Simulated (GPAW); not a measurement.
An input for GPAW 26.7.0 (ZnGeP2 (I-42d)):

```python
import json
import numpy as np
from gpaw.mpi import world
from gpaw.response.g0w0 import G0W0

gw = G0W0('full.gpw',
    filename='gw',
    kpts=[0, 11],
    bands=(24, 28),
    ecut=30,
    nbands=59,
    integrate_gamma='WS',
    ppa=True,
    xc='rALDA',
    fxc_mode='GWG')
gw.calculate()
res = {mode: {k: v for k, v in r.items() if k != 'sigma_eskwn'}
       for mode, r in gw.all_results.items()}

if world.rank == 0:
    with open('result.json', 'w') as f:
        json.dump(res, f, default=lambda x: x.tolist())
```

The database entry behind the starting cell differs from later determinations by our own check (c about 0.5 % long), so it need not match the best structure at ambient conditions.

```sh
mpirun -n 4 gpaw python run.py
```

The stored states that it reads are on a 4×4×4 mesh. The structure is tetragonal, space group I-42d (No. 122). Conventional cell: a = 5.460 Å, b = 5.460 Å, c = 10.760 Å, α = 90.00°, β = 90.00°, γ = 90.00°. Zn has 4 P at 2.40 Å nearest. Nearest to Ge lie 4 P at 2.31 Å. Nearest to P lie 2 Ge at 2.31 Å and 2 Zn at 2.40 Å. Farther neighbours are not listed.

Estimate wall time and host memory on 4 MPI ranks of Arm Neoverse V1, shared host.

It took 5.3 min; on shared hardware allow 2.7 min to 11 min. Peak host memory was 6.6 GiB.

The screening grows as filled bands × empty bands × pairs of k points, times the square of the screening basis for the matrix.

[Paths, hosts, dates, memory and timing lines, banners, echoed tables and standing remarks are left out of the program output.]

[Logs are printed without paths, hosts, clocks, repeated set-up lines and the standing remarks that a program may print on its own settings, such as how far it seeks lower states.]

[Runs of the session that timed out or met a known fault of the program may be left out.]

[Hosts, paths, dates, database ids (printed as entryN), source tags and the programs' standing remarks are cut or masked in the printed files.]
